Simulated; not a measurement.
## MoSe2: what the settings do to the optical spectrum

How far do the settings move the optical read-outs of MoSe2? The cell comes from an older database entry, whose edges can differ from later determinations, mostly by under a per cent.

Main program and level: unnamed code; DFT, PBE, plane-wave PAW, default files, scalar-relativistic, independent-particle optical response without local fields.

The database entry behind the starting cell has ideal inner coordinates that were not refined, so it need not match the best structure at ambient conditions.

### 1. Set-up

It takes space group P6_3/mmc (No. 194, hexagonal). The conventional cell has a = 3.288 Å, b = 3.288 Å, c = 12.900 Å, α = 90.00°, β = 90.00°, γ = 120.00°. Nearest to Mo lie 6 Se at 2.49 Å. Nearest to Se lie 3 Mo at 2.49 Å. Farther neighbours and most contacts between anions are not listed.

### 2. Spectrum

With the density converged, the vertical transitions are summed over the zone.

The input, input.yaml:

```yaml
crystal:
  lattice:
    - [3.288, 0.0, 0.0]
    - [-1.644, 2.8474915276, 0.0]
    - [0.0, 0.0, 12.9]
  atoms:
    - { symbol: Mo, position: [0.6666666667, 0.3333333333, 0.75] }
    - { symbol: Mo, position: [0.3333333333, 0.6666666667, 0.25] }
    - { symbol: Se, position: [0.6666666667, 0.3333333333, 0.375] }
    - { symbol: Se, position: [0.3333333333, 0.6666666667, 0.875] }
    - { symbol: Se, position: [0.6666666667, 0.3333333333, 0.125] }
    - { symbol: Se, position: [0.3333333333, 0.6666666667, 0.625] }
kpoints:
  mp_grid: { grid: [8, 8, 2] }
scf:
  occupations: { method: fixed }
hamiltonian:
  xc: pbe
  pseudopotentials: { kind: paw }
output:
  optics:
    e_range: [0, 14]
    de: 0.05
    sigma: 0.1
    nscf_kmesh: { grid: [9, 9, 2] }
    bands: { spectra_wanted_up_to: 14 }
```

Started as:

```sh
$ dft run input.yaml --threads 4 --pin off --max-ram 8192MiB --backend cpu --events-out ev --progress --plain --runs-dir out
```

Numbers of over 12 decimals in the logs are rounded to 6 here.

The program printed:

```text
[...]
Crystal: 6 atoms, lattice volume = 120.777 Å³
Basis set: ecut = 420 eV, 2395 PW (Γ)
Bands: 56, of which v1, the nominal top of the filled ones, is band 46 counted from 1 (45 counted from 0)
[...]
Space group: P63/mmc (ITA 194), of the structure as read, at distance tolerance 4.9e-5 Å
k-points: 20 of 128
[...]
preconditioner: auto → Resta (q_TF=auto, 2.607 Å⁻¹)  ε∞=6.3  [insulator: Δε(μ)=0.945 eV  Ē_g=8.804 eV  n_scr=40 (ndim 8)  ℏωp=20.3 eV  f_vac=0.059  ε∞_Penn≈6.3]
[...]
SCF 1 converged in 10 iterations: F = -31792.218890 eV  dr2 = 7.53e-12
[...]
SCF converged after 10 iterations
Free energy (F): -31792.218890 eV
[...]
Fermi energy:    12.587282 eV
[...]
(head of the table of spectra)
# eps_inf(xx yy zz) = 17.277952 17.277952 10.525423
# eps_inf_bands = all
# eps_inf_summed_bands(xx yy zz) = 17.208713 17.208713 10.461590
# eps_inf_completed(xx yy zz) = 17.277952 17.277952 10.525423
# k_sum = mesh_cells
# eps2_relative_error = 0.0007
# eps_inf_relative_error = 0.0039
# f_sum_n_eff(xx yy zz) = 44.769148 44.769148 45.187734 of n_electrons = 92.000000
# f_sum_n_eff_momentum_only(xx yy zz) = 40.277019 40.277019 40.393368
# n_bands = 90
# n_bands_set_by = photon_energy
# valid_up_to_ev = 20.512218
# evaluated_top_ev = 86.700000
# all_electron_strengths = true
# band_completion = completed
# lanczos_steps = 6
# wanted_up_to_ev = 14.000000
# change_inside_cells = 0.0008 (estimated)
```

The job ended after 3 min (4 threads of Intel Xeon at 2.50GHz (Skylake/Cascade Lake), shared host; peak memory 1.6 GiB; 11 min of CPU time).

Numbers from this step:

* electronic dielectric constant ε∞, mean over x, y and z (by symmetry where fewer were run): 15.03
* absorption onset, first axis (α over 10⁴ cm⁻¹, or the direct gap if that lies higher): 1.377 eV
* main peak of Im epsilon, first axis: 2.772 eV
* photocurrent from vertical transitions in a film 500 nm thick on a perfect mirror (two passes), AM1.5G, no front reflection, all carriers collected: 33.69 mA/cm²
* least direct gap on the mesh: 1.377 eV
* bands summed: 90
* spectra valid up to: 20.51 eV
* program's estimate of the k-sum error in Im epsilon: 0.07 %
* electrons in the f-sum: 44.77

The Im ε has structure finer than the step of the table below, so its rows give means over 0.5 eV, whole bins alone (the curve runs from 0 to 14 eV). Peaks (eV: height): E ∥ x or y 2.75: 29.5, 4.20: 20.2, 9.90: 6.32; E ∥ z 2.40: 8.32, 4.75: 24.9, 5.45: 19.8, 8.80: 10.1.

Table of Im ε by photon energy; means over each step:

```csv
photon energy (eV),E ∥ x or y,E ∥ z
0.5,0,0
1.0,0.00554,0
1.5,5.02,0.00564
2.0,10.1,1.02
2.5,25.5,6.73
3.0,24.7,5.65
3.5,15.2,5.69
4.0,16.3,6.87
4.5,15.0,14.2
5.0,11.7,19.5
5.5,9.49,17.1
6.0,8.30,8.70
6.5,5.56,5.92
7.0,3.91,6.60
7.5,3.10,6.66
8.0,1.95,6.23
8.5,2.70,8.70
9.0,3.69,8.63
9.5,4.89,6.76
10.0,5.96,6.02
10.5,4.91,4.67
11.0,4.52,4.64
11.5,3.72,3.40
12.0,2.78,2.50
12.5,2.48,1.97
13.0,2.42,1.83
13.5,2.05,1.99
```

### 3. Scissors of 0.4 eV

The gap is opened by hand; the transitions move up and the static response falls.

input.yaml: that of step 2 with these lines changed.

```diff
@@ -24,2 +24,3 @@
     sigma: 0.1
+    scissors: 0.4
     nscf_kmesh: { grid: [9, 9, 2] }
```

The program printed:

```text
[...]
Crystal: 6 atoms, lattice volume = 120.777 Å³
Basis set: ecut = 420 eV, 2395 PW (Γ)
Bands: 56, of which v1, the nominal top of the filled ones, is band 46 counted from 1 (45 counted from 0)
[...]
k-points: 20 of 128
[...]
SCF 1 converged in 10 iterations: F = -31792.218890 eV  dr2 = 7.53e-12
[...]
SCF converged after 10 iterations
Free energy (F): -31792.218890 eV
[...]
Fermi energy:    12.587282 eV
[...]
(head of the table of spectra)
# eps_inf(xx yy zz) = 15.488837 15.488837 9.807041
# eps_inf_bands = all
# eps_inf_summed_bands(xx yy zz) = 15.416950 15.416950 9.740198
# eps_inf_completed(xx yy zz) = 15.488837 15.488837 9.807041
# k_sum = mesh_cells
# eps2_relative_error = 0.0007
# eps_inf_relative_error = 0.0039
# f_sum_n_eff(xx yy zz) = 44.456834 44.456834 44.915563 of n_electrons = 92.000000
# f_sum_n_eff_momentum_only(xx yy zz) = 40.080788 40.080788 40.228815
# n_bands = 88
# n_bands_set_by = photon_energy
# valid_up_to_ev = 19.633263
# evaluated_top_ev = 86.650000
# all_electron_strengths = true
# band_completion = completed
# lanczos_steps = 6
# wanted_up_to_ev = 14.000000
# change_inside_cells = 0.0009 (estimated)
```

The job ended after 2.8 min (4 threads; peak memory 1.6 GiB; 10 min of CPU time).

This step gave:

```
electronic dielectric constant ε∞, mean over x, y and z (by symmetry where fewer were run)                                                          : 13.59
absorption onset, first axis (α over 10⁴ cm⁻¹, or the direct gap if that lies higher)                                                               : 1.777 eV
main peak of Im epsilon, first axis                                                                                                                 : 3.172 eV
photocurrent from vertical transitions in a film 500 nm thick on a perfect mirror (two passes), AM1.5G, no front reflection, all carriers collected : 20.25 mA/cm²
least direct gap on the mesh                                                                                                                        : 1.777 eV
bands summed                                                                                                                                        : 88
spectra valid up to                                                                                                                                 : 19.63 eV
electrons in the f-sum                                                                                                                              : 44.46
```

The Im ε, E ∥ x or y has structure finer than the step of the table below, so its rows give means over 0.25 eV, whole bins alone (the curve runs from 0 to 14 eV). Peaks (eV: height): base run 2.750: 29.5, 4.200: 20.2, 9.900: 6.32; scissors of 0.4 eV 3.150: 29.5, 4.600: 20.2, 10.300: 6.32.

The runs together, line E ∥ x or y. Im ε, E ∥ x or y against photon energy; means over each step:

```
photon energy (eV)  base run  scissors of 0.4 eV
              1.00    7.3e-5                   0
              1.25     0.377                   0
              1.50      5.54             0.00630
              1.75      8.12                1.70
              2.00      8.75                7.53
              2.25      18.7                7.97
              2.50      25.9                11.3
              2.75      28.5                23.3
              3.00      25.4                26.6
              3.25      17.4                28.3
              3.50      14.6                22.4
              3.75      15.8                15.4
              4.00      15.2                15.2
              4.25      18.4                15.3
              4.50      14.6                17.0
              4.75      12.6                16.9
              5.00      12.0                13.7
              5.25      10.4                12.3
              5.50      9.48                11.5
              5.75      8.71                10.2
              6.00      8.35                8.95
              6.25      7.19                8.62
              6.50      5.37                8.10
              6.75      4.73                6.33
              7.00      3.76                5.05
              7.25      3.59                4.38
              7.50      3.15                3.57
              7.75      2.28                3.55
              8.00      1.88                2.78
              8.25      2.05                2.02
              8.50      2.72                1.91
              8.75      3.33                2.25
              9.00      3.65                3.02
              9.25      4.23                3.47
              9.50      4.82                3.82
              9.75      5.82                4.51
             10.00      6.13                5.12
             10.25      5.18                6.16
             10.50      4.94                5.81
             10.75      4.69                4.91
             11.00      4.64                4.97
             11.25      4.09                4.64
             11.50      3.74                4.45
             11.75      3.34                3.91
             12.00      2.74                3.62
             12.25      2.39                3.12
             12.50      2.49                2.54
             12.75      2.59                2.40
             13.00      2.43                2.54
             13.25      2.15                2.58
             13.50      2.04                2.29
             13.75      2.06                2.10
```

ε∞ goes from 15.0 to 13.6, the least direct gap goes from 1.38 to 1.78 eV, the onset goes from 1.38 to 1.78 eV and the main peak goes from 2.77 to 3.17 eV, at about the same cost.

### 4. Scissors of 0.8 eV

A scissors shift moves all empty bands up rigidly, as a cheap stand-in for the quasiparticle correction.

input.yaml: that of step 3 with these lines changed.

```diff
@@ -24,3 +24,3 @@
     sigma: 0.1
-    scissors: 0.4
+    scissors: 0.8
     nscf_kmesh: { grid: [9, 9, 2] }
```

The program printed:

```text
[...]
Crystal: 6 atoms, lattice volume = 120.777 Å³
Basis set: ecut = 420 eV, 2395 PW (Γ)
Bands: 56, of which v1, the nominal top of the filled ones, is band 46 counted from 1 (45 counted from 0)
[...]
k-points: 20 of 128
[...]
SCF 1 converged in 10 iterations: F = -31792.218890 eV  dr2 = 7.53e-12
[...]
SCF converged after 10 iterations
Free energy (F): -31792.218890 eV
[...]
Fermi energy:    12.587282 eV
[...]
(head of the table of spectra)
# eps_inf(xx yy zz) = 14.102858 14.102858 9.205560
# eps_inf_bands = all
# eps_inf_summed_bands(xx yy zz) = 14.029501 14.029501 9.137637
# eps_inf_completed(xx yy zz) = 14.102858 14.102858 9.205560
# k_sum = mesh_cells
# eps2_relative_error = 0.0007
# eps_inf_relative_error = 0.0039
# f_sum_n_eff(xx yy zz) = 44.300922 44.300922 44.779588 of n_electrons = 92.000000
# f_sum_n_eff_momentum_only(xx yy zz) = 39.980928 39.980928 40.142617
# n_bands = 87
# n_bands_set_by = photon_energy
# valid_up_to_ev = 19.801768
# evaluated_top_ev = 86.150000
# all_electron_strengths = true
# band_completion = completed
# lanczos_steps = 6
# wanted_up_to_ev = 14.000000
# change_inside_cells = 0.0008 (estimated)
```

It took 2.7 min on 4 threads; peak memory 1.6 GiB.

Read-outs, printed or worked out from the files:

* electronic dielectric constant ε∞, mean over x, y and z (by symmetry where fewer were run): 12.47
* absorption onset, first axis (α over 10⁴ cm⁻¹, or the direct gap if that lies higher): 2.177 eV
* main peak of Im epsilon, first axis: 3.572 eV
* photocurrent from vertical transitions in a film 500 nm thick on a perfect mirror (two passes), AM1.5G, no front reflection, all carriers collected: 11.02 mA/cm²
* least direct gap on the mesh: 2.177 eV
* bands summed: 87
* spectra valid up to: 19.80 eV
* electrons in the f-sum: 44.30

The Im ε, E ∥ x or y has structure finer than the step of the table below, so its rows give means over 0.25 eV, whole bins alone (the curve runs from 0 to 14 eV). Peaks (eV: height): base run 2.750: 29.5, 4.200: 20.2, 9.900: 6.32; scissors of 0.8 eV 3.550: 29.5, 5.000: 20.2, 10.700: 6.32.

The runs together, line E ∥ x or y. The Im ε, E ∥ x or y by photon energy; means over each step:

| photon energy (eV) | base run | scissors of 0.8 eV |
| --- | --- | --- |
| 1.00 | 7.3e-5 | 0 |
| 1.25 | 0.377 | 0 |
| 1.50 | 5.54 | 0 |
| 1.75 | 8.12 | 0 |
| 2.00 | 8.75 | 0.129 |
| 2.25 | 18.7 | 4.18 |
| 2.50 | 25.9 | 8.15 |
| 2.75 | 28.5 | 8.21 |
| 3.00 | 25.4 | 16.0 |
| 3.25 | 17.4 | 25.5 |
| 3.50 | 14.6 | 27.9 |
| 3.75 | 15.8 | 26.6 |
| 4.00 | 15.2 | 18.9 |
| 4.25 | 18.4 | 14.7 |
| 4.50 | 14.6 | 15.8 |
| 4.75 | 12.6 | 14.9 |
| 5.00 | 12.0 | 18.5 |
| 5.25 | 10.4 | 15.2 |
| 5.50 | 9.48 | 12.9 |
| 5.75 | 8.71 | 12.2 |
| 6.00 | 8.35 | 10.7 |
| 6.25 | 7.19 | 9.79 |
| 6.50 | 5.37 | 8.74 |
| 6.75 | 4.73 | 8.44 |
| 7.00 | 3.76 | 7.58 |
| 7.25 | 3.59 | 5.62 |
| 7.50 | 3.15 | 4.85 |
| 7.75 | 2.28 | 3.94 |
| 8.00 | 1.88 | 3.57 |
| 8.25 | 2.05 | 3.32 |
| 8.50 | 2.72 | 2.44 |
| 8.75 | 3.33 | 1.89 |
| 9.00 | 3.65 | 1.98 |
| 9.25 | 4.23 | 2.55 |
| 9.50 | 4.82 | 3.25 |
| 9.75 | 5.82 | 3.59 |
| 10.00 | 6.13 | 4.08 |
| 10.25 | 5.18 | 4.72 |
| 10.50 | 4.94 | 5.58 |
| 10.75 | 4.69 | 6.21 |
| 11.00 | 4.64 | 5.38 |
| 11.25 | 4.09 | 4.89 |
| 11.50 | 3.74 | 4.79 |
| 11.75 | 3.34 | 4.67 |
| 12.00 | 2.74 | 4.20 |
| 12.25 | 2.39 | 3.79 |
| 12.50 | 2.49 | 3.44 |
| 12.75 | 2.59 | 2.87 |
| 13.00 | 2.43 | 2.42 |
| 13.25 | 2.15 | 2.46 |
| 13.50 | 2.04 | 2.57 |
| 13.75 | 2.06 | 2.49 |

ε∞ goes from 15.0 to 12.5, the least direct gap goes from 1.38 to 2.18 eV, the onset goes from 1.38 to 2.18 eV and the main peak goes from 2.77 to 3.57 eV, at about the same cost.

### 5. Scissors of 1.2 eV

input.yaml: that of step 4 with these lines changed.

```diff
@@ -24,3 +24,3 @@
     sigma: 0.1
-    scissors: 0.8
+    scissors: 1.2
     nscf_kmesh: { grid: [9, 9, 2] }
```

The program printed:

```text
[...]
Crystal: 6 atoms, lattice volume = 120.777 Å³
Basis set: ecut = 420 eV, 2395 PW (Γ)
Bands: 56, of which v1, the nominal top of the filled ones, is band 46 counted from 1 (45 counted from 0)
[...]
k-points: 20 of 128
[...]
SCF 1 converged in 10 iterations: F = -31792.218890 eV  dr2 = 7.53e-12
[...]
SCF converged after 10 iterations
Free energy (F): -31792.218890 eV
[...]
Fermi energy:    12.587282 eV
[...]
(head of the table of spectra)
# eps_inf(xx yy zz) = 12.988823 12.988823 8.691656
# eps_inf_bands = all
# eps_inf_summed_bands(xx yy zz) = 12.911759 12.911759 8.620699
# eps_inf_completed(xx yy zz) = 12.988823 12.988823 8.691656
# k_sum = mesh_cells
# eps2_relative_error = 0.0007
# eps_inf_relative_error = 0.0040
# f_sum_n_eff(xx yy zz) = 43.986845 43.986845 44.471719 of n_electrons = 92.000000
# f_sum_n_eff_momentum_only(xx yy zz) = 39.780356 39.780356 39.937064
# n_bands = 85
# n_bands_set_by = photon_energy
# valid_up_to_ev = 18.720876
# evaluated_top_ev = 85.400000
# all_electron_strengths = true
# band_completion = completed
# lanczos_steps = 6
# wanted_up_to_ev = 14.000000
# change_inside_cells = 0.0008 (estimated)
```

It took 2.5 min on 4 threads; peak memory 1.5 GiB; 9.4 min of CPU time.

This step gave:

| Property | Result |
| --- | --- |
| electronic dielectric constant ε∞, mean over x, y and z (by symmetry where fewer were run) | 11.56 |
| absorption onset, first axis (α over 10⁴ cm⁻¹, or the direct gap if that lies higher) | 2.577 eV |
| main peak of Im epsilon, first axis | 3.972 eV |
| photocurrent from vertical transitions in a film 500 nm thick on a perfect mirror (two passes), AM1.5G, no front reflection, all carriers collected | 5.300 mA/cm² |
| least direct gap on the mesh | 2.577 eV |
| bands summed | 85 |
| spectra valid up to | 18.72 eV |
| electrons in the f-sum | 43.99 |

The Im ε, E ∥ x or y has structure finer than the step of the table below, so its rows give means over 0.5 eV, whole bins alone (the curve runs from 0 to 14 eV). Peaks (eV: height): base run 2.75: 29.5, 4.20: 20.2, 9.90: 6.32; scissors of 1.2 eV 3.95: 29.5, 5.40: 20.2, 11.10: 6.32.

The runs together, line E ∥ x or y. The Im ε, E ∥ x or y by photon energy; means over each step:

```csv
photon energy (eV),base run,scissors of 1.2 eV
0.5,0,0
1.0,0.00554,0
1.5,5.02,0
2.0,10.1,0
2.5,25.5,1.77
3.0,24.7,8.09
3.5,15.2,19.9
4.0,16.3,27.3
4.5,15.0,17.2
5.0,11.7,15.3
5.5,9.49,16.9
6.0,8.30,12.7
6.5,5.56,10.4
7.0,3.91,8.63
7.5,3.10,6.76
8.0,1.95,4.47
8.5,2.70,3.48
9.0,3.69,2.21
9.5,4.89,2.21
10.0,5.96,3.38
10.5,4.91,4.34
11.0,4.52,5.85
11.5,3.72,5.18
12.0,2.78,4.76
12.5,2.48,4.04
13.0,2.42,3.21
13.5,2.05,2.44
```

ε∞ goes from 15.0 to 11.6, the least direct gap goes from 1.38 to 2.58 eV, the onset goes from 1.38 to 2.58 eV and the main peak goes from 2.77 to 3.97 eV, at about the same cost.

(Continued in part 2 of 2.)

[Logs are printed without paths, hosts, clocks, repeated set-up lines and the standing remarks that a program may print on its own settings, such as how far it seeks lower states.]

[Hosts, paths, dates, database ids (printed as entryN), source tags and the programs' standing remarks are cut or masked in the printed files.]
